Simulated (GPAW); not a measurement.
# MoP: optical spectrum from first principles

Aim: the dielectric function of MoP, and the optical constants that follow from it.

Program: GPAW 26.7.0. Level of theory: DFT, PBE, plane-wave PAW (GPAW data sets), scalar-relativistic, RPA, optical limit. Results are calculated unless marked as measured.

### 1. Starting point

The structure is hexagonal, space group P-6m2 (No. 187). Conventional cell: a = 3.223 Å, b = 3.223 Å, c = 3.191 Å, α = 90.00°, β = 90.00°, γ = 120.00°. Nearest to Mo lie 6 P at 2.45 Å. Nearest to P lie 6 Mo at 2.45 Å. Farther neighbours are not listed.

### 2. Ground state

First the ground state: is it a metal or has it a gap?

This step: DFT, PBE, plane-wave PAW (GPAW data sets), scalar-relativistic, ground state (GPAW 26.7.0).

The input, gs.py:

```python
from ase import Atoms
from ase.dft.bandgap import bandgap
from gpaw import GPAW, PW, FermiDirac

atoms = Atoms(['Mo', 'P'],
              cell=[[3.223000000002, 0.000000000000, 0.000000000000],
                    [-1.611500000001, 2.791199876399, 0.000000000000],
                    [0.000000000000, 0.000000000000, 3.191000000000]],
              scaled_positions=[[0.000000000000, 0.000000000000, 0.000000000000],
                                [0.333333333333, 0.666666666667, 0.500000000000]],
              pbc=[True, True, True])
atoms.calc = GPAW(mode=PW(450), xc='PBE', kpts={'size': (9, 9, 7), 'gamma': True},
                  occupations=FermiDirac(0.05), maxiter=150, txt='gs.txt')
print('energy (eV)', atoms.get_potential_energy())
print('Fermi level (eV)', atoms.calc.get_fermi_level())
print('valence electrons', atoms.calc.get_number_of_electrons())
print('gap (eV)', bandgap(atoms.calc, output=None)[0])
print('direct gap (eV)', bandgap(atoms.calc, direct=True, output=None)[0])
atoms.calc.write('gs.gpw')
```

Run with:

```console
> OMP_NUM_THREADS=1 python gs.py
```

Numbers of over 12 decimals in the logs are rounded to 6 here.

The log of the run:

```text
__  _  _
 | _ |_)|_||  |
 |__||  | ||/\| - 26.7.0

Versions:
  Python: 3.12.14
  ASE:    3.29.0
  Numpy:  2.5.5
  Scipy:  1.18.1
  Libxc:  7.0.0

Input parameters:
  mode=PW(ecut=450.000000),
  kpts=MonkhorstPack(size=(9, 9, 7), gamma=True),
  maxiter=150,
  occupations=Occupations(name='fermi-dirac', width=0.05, fixmagmom=False),
  xc=XC(name='PBE')

Diagonalizing LCAO Hamiltonian
Converting LCAO to pw mode

         P

       Mo

Atoms  # Å, Bohr magnetons
|   | symbol |         x |        y |        z |    initial magnetic moments |
| 0 |     Mo |  0.000000 | 0.000000 | 0.000000 | ( 0.0000,  0.0000,  0.0000) |
| 1 |      P | -0.000000 | 1.860800 | 1.595500 | ( 0.0000,  0.0000,  0.0000) |

Unit cell  # Å
| periodic |         x |        y |        z |  lengths |     angles |
|      yes |  3.223000 | 0.000000 | 0.000000 | 3.223000 |  90.000000 |
|      yes | -1.611500 | 2.791200 | 0.000000 | 3.223000 |  90.000000 |
|      yes |  0.000000 | 0.000000 | 3.191000 | 3.191000 | 120.000000 |

Number of symmetries: 12
Symmetry operations  # r_c * U_cc + t_c -> r_c
|    | kind |            matrix            |
|  0 |  σ   |  1, 1, 0,  0,-1, 0,  0, 0, 1 |
|  1 |  C2  |  1, 1, 0,  0,-1, 0,  0, 0,-1 |
|  2 |  E   |  1, 0, 0,  0, 1, 0,  0, 0, 1 |
|  3 |  σ   |  1, 0, 0,  0, 1, 0,  0, 0,-1 |
|  4 |  C3  |  0, 1, 0, -1,-1, 0,  0, 0, 1 |
|  5 |  S3  |  0, 1, 0, -1,-1, 0,  0, 0,-1 |
|  6 |  σ   |  0,-1, 0, -1, 0, 0,  0, 0, 1 |
|  7 |  C2  |  0,-1, 0, -1, 0, 0,  0, 0,-1 |
|  8 |  σ   | -1, 0, 0,  1, 1, 0,  0, 0, 1 |
|  9 |  C2  | -1, 0, 0,  1, 1, 0,  0, 0,-1 |
| 10 |  C3  | -1,-1, 0,  1, 0, 0,  0, 0, 1 |
| 11 |  S3  | -1,-1, 0,  1, 0, 0,  0, 0,-1 |

BZ-sampling:
  Number of BZ points: 567
  Number of IBZ points: 48

  Monkhorst-Pack size: [9, 9, 7]
  Monkhorst-Pack shift: [0, 0, 0]

K-points  # in reciprocal-cell coordinates
|     |                                coordinates |     weight |
|   0 | (  0.00000000,   0.00000000,   0.00000000) | 0.00176367 |
|   1 | (  0.00000000,   0.00000000,   0.14285714) | 0.00352734 |
|   2 | (  0.00000000,   0.00000000,   0.28571429) | 0.00352734 |
|   3 | (  0.00000000,   0.00000000,   0.42857143) | 0.00352734 |
|   4 | (  0.11111111,   0.00000000,   0.00000000) | 0.01058201 |
|   5 | (  0.11111111,   0.00000000,   0.14285714) | 0.02116402 |
|   6 | (  0.11111111,   0.00000000,   0.28571429) | 0.02116402 |
|   7 | (  0.11111111,   0.00000000,   0.42857143) | 0.02116402 |
|   8 | (  0.22222222,  -0.11111111,   0.00000000) | 0.01058201 |
|   9 | (  0.22222222,  -0.11111111,   0.14285714) | 0.02116402 |
| ... |                                            |            |
|  47 | (  0.44444444,   0.44444444,   0.42857143) | 0.02116402 |

Plane wave coefficients: 635
Cutoff: 450.000000 eV

Spin-components: 1 (collinear spins)
Bands:           16
Projectors:      11
Spin-degeneracy: 2
Datatype:        complex128

Parallelization:
  kpt:    1
  domain: 1
  band:   1

Density:
  Valence electrons: 19.0
  Components: 1
  Grid points: [16 16 16]
  Charge: 0.0  # |e|

Potential:
  Grid points: [16 16 16]

species:
  Mo:
    name:    Molybdenum
    id:
    Z:       42.0
    valence: 14
    core:    28
    charge:  0.0  # [|e|]
    compensation charges:
      type: gauss
      rc: 0.38  # [Å]
      lmax: 2
    cutoffs:
      filter: 2.16  # [Å]
      core: 1.42  # [Å]
    projectors
    | kind |    occ | energy [eV] | rcut [Å] |
    |   4s |  2.000 |     -64.307 |    1.238 |
    |   5s |  1.000 |      -4.084 |    1.238 |
    |   4p |  6.000 |     -38.491 |    1.296 |
    |   5p |  0.000 |      -1.044 |    1.296 |
    |   4d |  5.000 |      -3.754 |    1.296 |
    |    d |        |      23.458 |    1.296 |

    Using partial waves for Mo as LCAO basis

  P:
    name:    Phosphorus
    id:
    Z:       15.0
    valence: 5
    core:    10
    charge:  0.0  # [|e|]
    compensation charges:
      type: gauss
      rc: 0.30  # [Å]
      lmax: 2
    cutoffs:
      filter: 1.69  # [Å]
      core: 1.81  # [Å]
    projectors
    | kind |    occ | energy [eV] | rcut [Å] |
    |   3s |  2.000 |     -13.968 |    0.953 |
    |   3p |  3.000 |      -5.506 |    0.953 |
    |    s |        |      13.244 |    0.953 |
    |    p |        |      21.705 |    0.953 |
    |    d |        |       0.000 |    0.953 |

    Using partial waves for P as LCAO basis

Reference energy: -119436.986290  # eV

eigensolver:
  PPCG
  Converge bands: occupied
  niter=2

density mixing:
  MSR1-Mixer
  Pratt-step length: 0.05
  Maximum mixing coefficient: 0.75
  Old densities: 10
  SVD Regularization: 0.005
  Good broyden scale: 1.0
  Trust region scale: 1.0
  Backstep threshold: 4.0
  History deletion threshold: 6.0
  Fourier metric: weight=20.0, sigma=0.015

occupation numbers:
  Fermi-Dirac:
    width: 0.0500  # eV

poisson solver:
  ecut: 3600.000000  # eV

xc functional:
  name: PBE with 2 nearest neighbor stencil

convergence criteria:
- Maximum [total energy] change in last 3 cyles: 0.0005 eV / valence electron
- Maximum integral of absolute [dens]ity change: 0.0001 electrons / valence electron
- Maximum integral of absolute [eigenst]ate change: 4e-08 eV^2 / valence electron
maximum number of iterations: 150

SCF iterations
|iter     |      energy | eigst |  dens |
|iter:   1||  -19.100511 | +0.58 |       |
|iter:   2||  -18.775306 | -1.51 | -0.99 |
|iter:   3||  -17.958772 | -0.81 | -1.05 |
|iter:   4||  -17.949105 | -2.40 | -1.63 |
|iter:   5||  -17.950946 | -2.99 | -1.92 |
|iter:   6||  -17.950942c| -4.24 | -2.61 |
|iter:   7||  -17.950945c| -5.50 | -3.37 |
|iter:   8||  -17.950945c| -7.15 | -4.12c|
|iter:   9||  -17.950945c| -7.50c| -4.82c|

Converged in 9 steps
SCF loop duration: 6.671 s (0.741 s/step)
Energy contributions relative to reference atoms: (reference = -119436.986290)

Energy contributions:
  Kinetic:          -3.638234
  Coulomb:           0.223388
  Zero:             -0.314373
  External:          0.000000
  Xc:              -14.217214
  Entropy:          -0.009025
  Spinorbit:         0.000000
  ----------------------------
  Free energy:     -17.955457
  Extrapolated:    -17.950945

dipole moment: (-7.875123, -9.319376, -11.889151)  # |e|*Ang

Fermi level: 12.479
Eigenvalues  # (at kpt = [0.000, 0.000, 0.000])
| band index |      eig [eV] | occ [0-2] |
|          0 |       -48.796 |     2.000 |
|          1 |       -22.987 |     2.000 |
|          2 |       -22.773 |     2.000 |
|          3 |       -22.773 |     2.000 |
|          4 |        -1.463 |     2.000 |
|          5 |         8.307 |     2.000 |
|          6 |         9.172 |     2.000 |
|          7 |         9.172 |     2.000 |
|          8 |        11.734 |     2.000 |
|          9 |        12.727 |     0.014 |
|         10 |        12.727 |     0.014 |
|         11 |        16.571 |     0.000 |
|         12 |        16.571 |     0.000 |
|         13 |        18.038 |     0.000 |
|         14 |        21.383 |     0.000 |
|         15 |        21.440 |     0.000 |

No gap
No difference between direct/indirect transitions

--- standard output ---
energy (eV) -17.950945
Fermi level (eV) 12.479111
valence electrons 19.0
gap (eV) 0.0
direct gap (eV) 0.0
```

It took 8.6 s on 1 thread of Arm Neoverse V1, shared host; peak memory 0.13 GiB.

This step gave:

| Property | Result |
| --- | --- |
| energy | -17.95 eV |
| Fermi energy | 12.48 eV |
| electrons | 19 |

There are states at the Fermi level within the smearing, so the occupations stay smeared and the carriers get a Drude term.

### 3. Bands for the response

At the fixed density, many empty bands are solved on the mesh of the response, since the spectrum sums over them.

This step: DFT, PBE, plane-wave PAW (GPAW data sets), scalar-relativistic, bands at fixed density (GPAW 26.7.0).

The input, nscf.py:

```python
from ase.dft.bandgap import bandgap
from gpaw import GPAW, FermiDirac

calc = GPAW('gs.gpw').fixed_density(kpts={'size': (18, 18, 18), 'gamma': True}, nbands=33, convergence={'bands': 27},
                                    occupations=FermiDirac(0.05), txt='nscf.txt')
print('gap (eV)', bandgap(calc, output=None)[0])
print('direct gap (eV)', bandgap(calc, direct=True, output=None)[0])
print('top band over the Fermi level (eV)', min(calc.get_eigenvalues(kpt=k)[26] for k in range(len(calc.get_ibz_k_points()))) - calc.get_fermi_level())
calc.write('full.gpw', mode='all')
```

Run with:

```console
> OMP_NUM_THREADS=1 python nscf.py
```

The log of the run:

```text
Diagonalizing LCAO Hamiltonian
Converting LCAO to pw mode
convergence criteria:
- Maximum integral of absolute [eigenst]ate change: 4e-08 eV^2 / valence electron
maximum number of iterations: 150

SCF iterations
|iter     |      energy | eigst |  dens |
|iter:   1||             | +2.97 |       |
|iter:   2||             | +0.89 |       |
|iter:   3||             | -0.92 |       |
|iter:   4||             | -2.62 |       |
|iter:   5||             | -4.28 |       |
|iter:   6||             | -5.83 |       |
|iter:   7||             | -7.23 |       |
|iter:   8||             | -8.02c|       |
SCF steps: 8
  __  _  _
 | _ |_)|_||  |
 |__||  | ||/\| - 26.7.0

Versions:
  Python: 3.12.14
  ASE:    3.29.0
  Numpy:  2.5.5
  Scipy:  1.18.1
  Libxc:  7.0.0

Input parameters:
  mode=PW(ecut=450.000000),
  convergence={'bands': 27},
  gpts=array([16, 16, 16]),
  kpts=MonkhorstPack(size=(18, 18, 18), gamma=True),
  maxiter=150,
  nbands=33,
  occupations=Occupations(name='fermi-dirac', width=0.05, fixmagmom=False),
  parallel={},
  xc=XC(name='PBE')

--- standard output ---
gap (eV) 0.0
direct gap (eV) 0.0
top band over the Fermi level (eV) 25.815655
```

The job ended after 1.7 min (1 thread; peak memory 0.31 GiB).

### 4. Dielectric function, RPA

Local fields let the induced charge screen the field inside the cell, which as a rule lowers ε, most along directions where the density is uneven.

This step: DFT, PBE, plane-wave PAW (GPAW data sets), scalar-relativistic, RPA, optical limit (GPAW 26.7.0).

The input, df.py:

```python
from gpaw.response.df import DielectricFunction

df = DielectricFunction('full.gpw', frequencies={'type': 'nonlinear', 'domega0': 0.03, 'omega2': 8},
                        ecut=30,
                        eta=0.1,
                        nbands=27,
                        rate=0.1,
                        txt='df.txt')
for direction in ['x', 'z']:
    df.get_dielectric_function(xc='RPA', direction=direction, filename=f'df_{direction}.csv')
```

Run with:

```console
> OMP_NUM_THREADS=1 python df.py
```

The log of the run:

```text
Using integrator: PointIntegrator
NonLinearFrequencyDescriptor(from 0.000 to 92.916 eV, 534 points)
Nonperiodic BCs:  [False False False]
Using integrator: PointIntegrator
NonLinearFrequencyDescriptor(from 0.000 to 92.916 eV, 534 points)
Nonperiodic BCs:  [False False False]
Using integrator: PointIntegrator

Calculating chi0 body with:
    Ground state adapter containing:
    Number of spins: 1
    Number of kpoints: 5832
    Number of irreducible kpoints: 370
    Number of completely occupied states: 9
    Number of partially occupied states: 11

    Linear response parametrization:
    q_c: [0.0, 0.0, 0.0]
    Number of frequency points: 534
    Planewave cutoff: 30.0
    Number of bands: 27
    Number of planewaves: 9
    Broadening (eta): 0.1

Integrating chi0 body.

Symmetries of q_c:
    Direct symmetries (Uq -> q): 12
    Indirect symmetries (TUq -> q): 12
In total 24 allowed symmetries.

370 groups of equivalent kpoints. 93.655693% reduction.

Integral kind: spectral function

Calculating chi0 optical extensions with:
    Ground state adapter containing:
    Number of spins: 1
    Number of kpoints: 5832
    Number of irreducible kpoints: 370
    Number of completely occupied states: 9
    Number of partially occupied states: 11

    Linear response parametrization:
    Number of frequency points: 534
    Planewave cutoff: 30.0
    Number of bands: 27
    Number of planewaves: 9
    Broadening (eta): 0.1
Integrating chi0 head and wings.

Symmetries of q_c:
    Direct symmetries (Uq -> q): 12
    Indirect symmetries (TUq -> q): 12
In total 24 allowed symmetries.

370 groups of equivalent kpoints. 93.655693% reduction.

Integral kind: spectral function wings

Calculating drude chi0 with:
    Number of frequency points:534
    Plasma frequency decay rate: 0.1 eV

    Ground state adapter containing:
    Number of spins: 1
    Number of kpoints: 5832
    Number of irreducible kpoints: 370
    Number of completely occupied states: 9
    Number of partially occupied states: 11

Symmetries of q_c:
    Direct symmetries (Uq -> q): 12
    Indirect symmetries (TUq -> q): 12
In total 24 allowed symmetries.

370 groups of equivalent kpoints. 93.655693% reduction.

Integral kind: intraband
Plasma frequency:
[[5.13+0.j 0.  -0.j 0.  +0.j]
 [0.  -0.j 5.13+0.j 0.  +0.j]
 [0.  +0.j 0.  +0.j 4.84+0.j]]
```

It took 19 s on 1 thread; peak memory 0.24 GiB.

Numbers from this step:

- main peak of the optical conductivity above 1 eV, first axis: 6.238 eV

Some rows of df_x.csv (energy; Re and Im without local fields; Re and Im with them):

```text
0.000000, 2658.198510, 0.000000, 2658.026098, 0.000000
0.555532, -53.766176, 36.560938, -53.914991, 36.515580
1.143969, 0.957515, 13.517194, 0.790509, 13.482062
1.768324, 10.998699, 13.672437, 10.771095, 13.562691
2.431988, 8.285876, 18.179180, 8.293329, 18.054034
3.138794, 0.423305, 12.613331, 0.361493, 13.103205
3.893091, 4.320424, 7.377829, 3.878782, 7.388661
4.699832, 9.771896, 12.102900, 9.647019, 11.872101
5.564682, 5.157350, 12.839750, 4.952315, 12.746890
6.494155, -2.084510, 14.275958, -2.445376, 14.319587
7.495775, -6.074432, 8.229143, -6.316468, 7.966472
8.578281, -1.828306, 4.460917, -2.202382, 4.158145
9.751884, -0.613502, 6.340617, -0.673370, 5.669995
11.028587, -2.031474, 4.801696, -1.854776, 4.205495
12.422601, -3.104004, 3.008056, -2.755073, 2.908854
13.950874, -2.529836, 1.556634, -2.323802, 1.630801
15.633783, -1.615600, 0.890914, -1.396040, 0.928894
17.496047, -0.770695, 0.429189, -0.697291, 0.530372
19.567954, -0.387041, 0.263576, -0.390034, 0.381473
```

The Im ε has structure finer than the step of the table below, so its rows give means over 0.5 eV, whole bins alone (the curve runs from 0.305 to 19.9 eV). Peaks (eV: height): E ∥ x 2.47: 18.4, 6.23: 16.1; E ∥ z 1.84: 19.9, 2.98: 18.2, 5.32: 25.3.

Im ε against photon energy; means over each step:

```tsv
photon energy (eV)	E ∥ x	E ∥ z
1.0	15.3	6.96
1.5	11.9	9.43
2.0	14.7	16.0
2.5	17.3	12.6
3.0	14.6	16.7
3.5	9.29	13.4
4.0	7.53	9.81
4.5	8.86	14.9
5.0	13.4	24.1
5.5	12.7	22.0
6.0	15.2	14.2
6.5	14.3	10.9
7.0	10.8	8.47
7.5	8.05	6.77
8.0	4.91	6.52
8.5	4.06	6.95
9.0	4.13	6.69
9.5	4.69	5.06
10.0	5.36	4.33
10.5	4.48	3.64
11.0	4.13	3.24
11.5	4.20	3.00
12.0	3.69	2.22
12.5	2.84	1.98
13.0	2.49	2.49
13.5	2.05	1.51
14.0	1.57	1.16
14.5	1.21	0.973
15.0	0.957	0.804
15.5	0.924	0.913
16.0	0.838	0.778
16.5	0.659	0.488
17.0	0.587	0.381
17.5	0.545	0.362
18.0	0.592	0.392
18.5	0.539	0.468
19.0	0.464	0.485
19.5	0.401	0.344
```

Table of Re ε by photon energy:

```tsv
photon energy (eV)	E ∥ x	E ∥ z
1	-5.67	-0.748
2	9.07	7.82
3	1.66	8.82
4	4.86	8.18
5	5.63	7.45
6	2.16	-4.83
7	-4.08	-4.90
8	-4.37	-2.26
9	-1.28	-4.08
10	-1.91	-3.47
11	-1.84	-3.01
12	-2.92	-2.96
13	-2.53	-2.70
14	-2.31	-2.14
15	-1.65	-1.55
16	-1.24	-1.43
17	-0.937	-0.978
18	-0.608	-0.586
19	-0.503	-0.560
```

The reflectivity at normal incidence has structure finer than the step of the table below, so its rows give means over 0.5 eV, whole bins alone (the curve runs from 0.305 to 19.9 eV). Peaks (eV: height): E ∥ x 3.02: 47.8, 7.55: 60.2, 14.68: 62.3, 16.54: 59.7, 18.74: 48.9; E ∥ z 1.84: 48.6, 5.56: 62.5, 10.24: 56.7, 12.10: 59.5, 14.68: 65.9, 16.75: 69.6, 19.69: 57.5.

Reflectivity at normal incidence against photon energy; means over each step:

```tsv
photon energy (eV)	E ∥ x (%)	E ∥ z (%)
1.0	58.2	46.0
1.5	40.1	39.5
2.0	43.1	44.5
2.5	46.8	41.3
3.0	46.6	45.6
3.5	37.3	41.7
4.0	31.1	36.4
4.5	34.3	44.0
5.0	42.0	53.2
5.5	41.4	60.0
6.0	46.8	57.1
6.5	52.7	58.5
7.0	53.5	54.7
7.5	58.7	53.2
8.0	56.4	45.0
8.5	45.8	47.3
9.0	37.7	52.0
9.5	34.2	54.6
10.0	40.8	54.0
10.5	43.0	53.8
11.0	41.4	53.3
11.5	42.5	55.4
12.0	49.5	58.7
12.5	51.5	52.2
13.0	51.9	52.0
13.5	55.5	63.8
14.0	58.7	63.8
14.5	60.7	64.1
15.0	60.5	62.8
15.5	56.3	55.7
16.0	56.0	61.4
16.5	58.8	69.0
17.0	56.4	69.0
17.5	51.7	63.2
18.0	46.0	55.7
18.5	47.9	46.5
19.0	47.6	48.1
19.5	46.6	55.6
```

The refractive index n and extinction k by photon energy:

```tsv
photon energy (eV)	n, E ∥ x	k, E ∥ x	n, E ∥ z	k, E ∥ z
1	2.10	3.17	1.64	1.85
2	3.64	2.05	3.59	2.26
3	2.93	2.64	3.80	2.38
4	2.60	1.39	3.22	1.48
5	3.20	2.14	4.04	2.98
6	2.95	2.56	2.24	3.14
7	1.95	2.81	1.59	2.72
8	1.06	2.34	1.56	2.17
9	1.23	1.67	1.43	2.47
10	1.37	1.94	1.06	2.14
11	1.17	1.79	0.792	1.91
12	0.942	1.95	0.618	1.83
13	0.726	1.75	0.754	1.81
14	0.494	1.60	0.382	1.51
15	0.357	1.33	0.311	1.28
16	0.369	1.17	0.318	1.24
17	0.295	1.01	0.191	1.01
18	0.347	0.853	0.240	0.802
19	0.304	0.772	0.310	0.810
```

The Im ε, E ∥ x by photon energy; read off at these points:

```tsv
photon energy (eV)	without local fields	with local fields
1.0	13.3	13.3
2.0	15.1	14.9
2.5	18.3	18.2
3.0	15.1	15.5
4.0	7.30	7.23
5.0	13.7	13.7
6.0	15.0	15.1
6.2	15.9	16.0
7.0	11.1	11.0
8.0	5.19	4.96
9.0	4.51	4.09
9.8	6.44	5.80
10.0	5.80	5.31
11.0	4.76	4.18
12.0	3.82	3.68
13.0	2.59	2.54
14.0	1.51	1.58
15.0	0.946	0.951
16.0	0.777	0.865
17.0	0.455	0.596
18.0	0.466	0.592
19.0	0.333	0.469
```

Optical constants at common wavelengths, from n + ik = √ε:

```tsv
wavelength (nm)	n x	k x	R (%) x	1/α x	n z	k z	R (%) z	1/α z
1550	2.11	4.650	73.0	27 nm	1.24	3.983	76.1	31 nm
1064	2.73	2.495	45.8	34 nm	2.69	1.047	26.9	81 nm
800	3.12	1.730	37.5	37 nm	4.38	1.084	41.8	59 nm
633	3.69	2.035	43.5	25 nm	3.77	2.361	46.7	21 nm
532	3.79	2.226	45.7	19 nm	3.61	1.628	39.6	26 nm
450	3.22	2.559	47.1	14 nm	4.16	1.897	44.9	19 nm
248	3.20	2.142	42.4	9.2 nm	4.05	2.983	52.9	6.6 nm
```

A polished face would reflect 43 % of daylight and look light grey (CIE x = 0.309, y = 0.320 under D65).

### 5. Outcome

| Quantity | Value |
| --- | --- |
| main peak of the optical conductivity above 1 eV, first axis | 6.24 eV |

At this level (PBE, RPA) MoP is a metal; it reflects 45 % at 550 nm for E ∥ x. A polished face would reflect 43 % of daylight and look light grey (CIE x = 0.309, y = 0.320 under D65). The carriers' damping of 0.1 eV is typed, not computed; it shapes the response at the lowest energies. The sum runs over mesh points, so small or evenly spaced maxima can still be ripples of the mesh. In this version of GPAW the matrix elements of the optical limit are incomplete, which can lower ε − 1 by up to a tenth where first-row anions or d states rule, and shift it by more in d metals. GPAW's carrier term has the form −ωp²/(ω + i·rate)², which damps like twice the rate and fails at low energy, so the curves leave the lowest energies out.

[Machine, clock and banner lines and Python warnings are left out of the logs.]

[Logs are printed without paths, hosts, clocks, repeated set-up lines and the standing remarks that a program may print on its own settings, such as how far it seeks lower states.]

[Hosts, paths, dates, database ids (printed as entryN), source tags and the programs' standing remarks are cut or masked in the printed files.]
